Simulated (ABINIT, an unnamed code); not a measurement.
# Quasiparticle gap of CsCaH3 (Pm-3m) in ABINIT, part 3 of 3

How does a plane-wave GW calculation on CsCaH3 (Pm-3m) run from the first input to the gap?

ABINIT 10.8.3.22 (patched build); LDA and many-body steps on it, plane waves. Known limits of the many-body steps: not at the basis limit; no spin-orbit coupling; coarse k mesh.

So far. Step 4 (Empty states on the mesh, 2×2×2 mesh, 187 bands): On this mesh the gap is 2.810 eV. Step 5 (Screening, 2×2×2 mesh, 171 bands, screening to 176.9 eV): Local fields lower ε∞ by 11 %. On a Γ-centred mesh this coarse the value itself is usually too large, while a short band sum pulls it down.

### 6. Self-energy, 2×2×2 mesh, 171 bands, screening to 176.9 eV

The self-energy is evaluated for the states that the input lists, and the levels follow from it, in one-shot runs by the linearised quasiparticle equation.

This step: G0W0 on LDA, plane waves, norm-conserving pseudopotentials.

run.abi

```
acell 3*1.0 Angstrom
rprim 
  4.621186000000 0.000000000000 0.000000000000
  0.000000000000 4.621186000000 0.000000000000
  0.000000000000 0.000000000000 4.621186000000
ntypat 3
znucl 55 20 1
natom 5
typat 1 2 3 3 3
xred 
  0.000000000000 0.000000000000 0.000000000000
  0.500000000000 0.500000000000 0.500000000000
  0.500000000000 0.000000000000 0.500000000000
  0.000000000000 0.500000000000 0.500000000000
  0.500000000000 0.500000000000 0.000000000000
pp_dirpath "pseudos"
pseudos "Cs.upf, Ca.upf, H.upf"
ecut 31
ngkpt 2 2 2
nshiftk 1
shiftk 0 0 0
kptopt 1
chksymbreak 0
istwfk *1
occopt 1
irdwfk 1
optdriver 4
nband 171
gwcalctyp 0
ecutsigx 31
symsigma 1
nkptgw 2
kptgw 
  0.5000000000 0.5000000000 0.0000000000
  0.0000000000 0.0000000000 0.0000000000
bdgw 
  10 14
  10 14
ecuteps 6.5
irdscr 1
ppmodel 1
indata_prefix "in"
outdata_prefix "out"
tmpdata_prefix "tmp"
```

Started as:

```bash
abinit run.abi > log
```

Numbers of over 12 decimals in the logs are rounded to 6 here.

Output:

```text
.Version 10.8.3.22 of ABINIT. v10.8.2 released Aug 2026.

 Symmetries : space group Pm -3 m (#221); Bravais cP (primitive cubic)
[... echo of the input left out ...]
== DATASET  1 ==================================================================
-   mpi_nproc: 1, omp_nthreads: -1 (-1 if OMP is not activated)

--- !DatasetInfo
iteration_state: {dtset: 1, }
dimensions: {natom: 5, nkpt: 4, mband: 171, nsppol: 1, nspinor: 1, nspden: 1, mpw: 5520, }
cutoff_energies: {ecut:  31.0, pawecutdg:  -1.0, }
electrons: {nelect:   2.20000000E+01, charge:   0.00000000E+00, occopt:   1.00000000E+00, tsmear:   1.00000000E-02, }

 SIGMA: Calculation of the GW corrections

 Based on a program developped by R.W. Godby, V. Olevano, G. Onida, and L. Reining.
 Incorporated in ABINIT by V. Olevano, G.-M. Rignanese, and M. Torrent.
.Using double precision arithmetic ; gwpc =  8

[... cell and pseudopotentials left out ...]
--------------------------------------------------------------------------------

 ==== K-mesh for the wavefunctions ====
 Number of points in the irreducible wedge :     4
[... list of points left out ...]
 Together with 48 symmetry operations and time-reversal symmetry
 yields     8 points in the full Brillouin Zone.

 ==== Q-mesh for screening function ====
 Number of points in the irreducible wedge :     4
[... list of points left out ...]
 Together with 48 symmetry operations and time-reversal symmetry
 yields     8 points in the full Brillouin Zone.

 vcoul_init : cutoff-mode = AUXILIARY_FUNCTION
 q-points for optical limit:   1
     1)      0.000010    0.000020    0.000030
 setmesh: FFT mesh size selected  =    45x   45x   45
          total number of points  =        91125

 Number of electrons calculated from density =   22.0000; Expected =   22.0000
 average of density, n =  0.033034
 r_s =    1.9334
 omega_plasma =   17.5323 [eV]

 === KS Band Gaps ===
  >>>> For spin  1
   Minimum direct gap =   2.8099 [eV], located at k-point      :   0.5000  0.5000  0.0000
   Fundamental gap    =   2.8099 [eV], Top of valence bands at :   0.5000  0.5000  0.0000
                                       Bottom of conduction at :   0.5000  0.5000  0.0000
 SIGMA fundamental parameters:
 PLASMON POLE MODEL  1
 number of plane-waves for SigmaX                 5449
 number of plane-waves for SigmaC and W            515
 number of plane-waves for wavefunctions          5449
 number of bands                                   171
 number of independent spin polarizations            1
 number of spinorial components                      1
 number of k-points in IBZ                           4
 number of q-points in IBZ                           4
 number of symmetry operations                      48
 number of k-points in BZ                            8
 number of q-points in BZ                            8
 number of frequencies for dSigma/dE                 9
 frequency step for dSigma/dE [eV]                0.25
 number of omega for Sigma on real axis              0
 max omega for Sigma on real axis  [eV]           0.00
 zcut for avoiding poles [eV]                     0.10

 EPSILON^-1 parameters (SCR file):
 dimension of the eps^-1 matrix on file            515
 dimension of the eps^-1 matrix used               515
 number of plane-waves for wavefunctions          5449
 number of bands                                   171
 number of q-points in IBZ                           4
 number of frequencies                               2
 number of real frequencies                          1
 number of imag frequencies                          1

 matrix elements of self-energy operator (all in [eV])

 Perturbative Calculation

--- !SelfEnergy_ee
iteration_state: {dtset: 1, }
kpoint     : [   0.500,    0.500,    0.000, ]
spin       : 1
KS_gap     :    2.810
QP_gap     :    5.158
Delta_QP_KS:    2.348
data: !SigmaeeData |
     Band     E0 <VxcDFT>   SigX SigC(E0)      Z dSigC/dE  Sig(E)    E-E0       E
       10   1.393 -10.765 -14.152   1.810   0.777  -0.287 -11.990  -1.225   0.169
       11   1.393 -10.765 -14.152   1.810   0.777  -0.287 -11.990  -1.225   0.169
       12   4.203  -8.802  -3.896  -3.532   0.817  -0.223  -7.679   1.123   5.327
       13   5.627 -10.663  -4.769  -3.946   0.805  -0.243  -9.096   1.567   7.194
       14   5.627 -10.663  -4.769  -3.946   0.805  -0.243  -9.096   1.567   7.194

--- !SelfEnergy_ee
iteration_state: {dtset: 1, }
kpoint     : [   0.000,    0.000,    0.000, ]
spin       : 1
KS_gap     :    6.031
QP_gap     :    9.088
Delta_QP_KS:    3.056
data: !SigmaeeData |
     Band     E0 <VxcDFT>   SigX SigC(E0)      Z dSigC/dE  Sig(E)    E-E0       E
       10   0.726 -10.488 -13.531   1.749   0.770  -0.298 -11.485  -0.997  -0.271
       11   0.726 -10.488 -13.531   1.749   0.770  -0.298 -11.485  -0.997  -0.271
       12   6.757 -12.781  -5.761  -4.455   0.803  -0.245 -10.722   2.059   8.817
       13   6.757 -12.781  -5.761  -4.455   0.803  -0.245 -10.722   2.059   8.817
       14   6.757 -12.781  -5.761  -4.455   0.803  -0.245 -10.722   2.059   8.817

== END DATASET(S) ==============================================================
================================================================================

 -outvars: echo values of variables after computation  --------
           etotal      0.0000000000E+00
            nband         171
             nkpt           4
          spgroup         221
 [... the other variables as echoed above ...]

 Calculation completed.
```

Numbers from this step:

* G0W0 gap on the points computed: 5.158 eV
* starting gap on the mesh: 2.810 eV
* k of the valence top: 0.5, 0.5, 0
* k of the conduction bottom: 0.5, 0.5, 0
* Z at the valence top: 0.777
* Z at the conduction bottom: 0.817
* least direct G0W0 gap on the computed points: 5.158 eV

The gap on the mesh goes from 2.81 eV to 5.16 eV, a correction of +2.35 eV.

Limits: finite bands, cutoff and mesh; no spin-orbit coupling; coarse k mesh. v1 is the top filled band, c1 the lowest empty one. Levels before and after the correction, in eV, zero at the valence-band top of each column:

```csv
,conduction bottom,valence top
Kohn-Sham,2.81,0.00
G0W0,5.16,0.00
```

```csv
,level,energy (eV)
Kohn-Sham,(0.5 0.5 0) v2-v1,0.000
Kohn-Sham,(0.5 0.5 0) c1,2.810
Kohn-Sham,(0.5 0.5 0) c2-c3,4.233
G0W0,(0.5 0.5 0) v2-v1,0.000
G0W0,(0.5 0.5 0) c1,5.158
G0W0,(0.5 0.5 0) c2-c3,7.025
```

### 8. Outcome

```json
{
  "LDA gap": "2.81 eV, direct",
  "G0W0 gap on the mesh": "5.16 eV",
  "GW settings": "2×2×2 mesh, 171 bands, screening to 176.9 eV, Godby-Needs plasmon pole",
  "known limits": "not at the basis limit; no spin-orbit coupling; coarse k mesh"
}
```

G0W0 moves the gap on the mesh from 2.81 eV to 5.16 eV (+2.35 eV), with Z of 0.78 and 0.82 at the edges. Local fields lower the RPA ε∞ on this mesh from 4.90 to 4.34; a Γ-centred mesh this coarse tends to raise both, most where the direct gap is narrow, while a short band sum lowers them. Only 2 of the mesh's irreducible points were corrected, so a valley elsewhere could overtake. Bands and cutoff are finite, so the gap is not at the basis limit. The miss can reach some tenths of an eV and take either sign; the mesh is an error of its own. In the G0W0 run levels were corrected at 2 k points alone, so a gap called «on the mesh» is the least over those, and an edge elsewhere would be missed. The 2×2×2 mesh is coarse for this cell, which bears on the long-range parts of exchange and screening. This is the ideal cubic cell; many perovskites, halides above all, are cubic only on average, and local tilts or off-centring can widen the gap. The many-body steps are scalar-relativistic: spin-orbit coupling is not in them.

[Paths, hosts, dates, memory and timing lines, banners, echoed tables and standing remarks are left out of the program output.]

[Logs are printed without paths, hosts, clocks, repeated set-up lines and the standing remarks that a program may print on its own settings, such as how far it seeks lower states.]

[Runs of the session that timed out or met a known fault of the program may be left out.]

[Hosts, paths, dates, database ids (printed as entryN), source tags and the programs' standing remarks are cut or masked in the printed files.]

[G0W0 gaps are taken among the corrected bands and points alone; a level outside them can change the order at an edge.]

[Where the unnamed code stands beside ABINIT at settings called matched, ABINIT's density can come from a denser mesh and the files from another edition; pairs whose starting gaps differed by over 0.03 eV were left out, so agreement reads better than it is.]
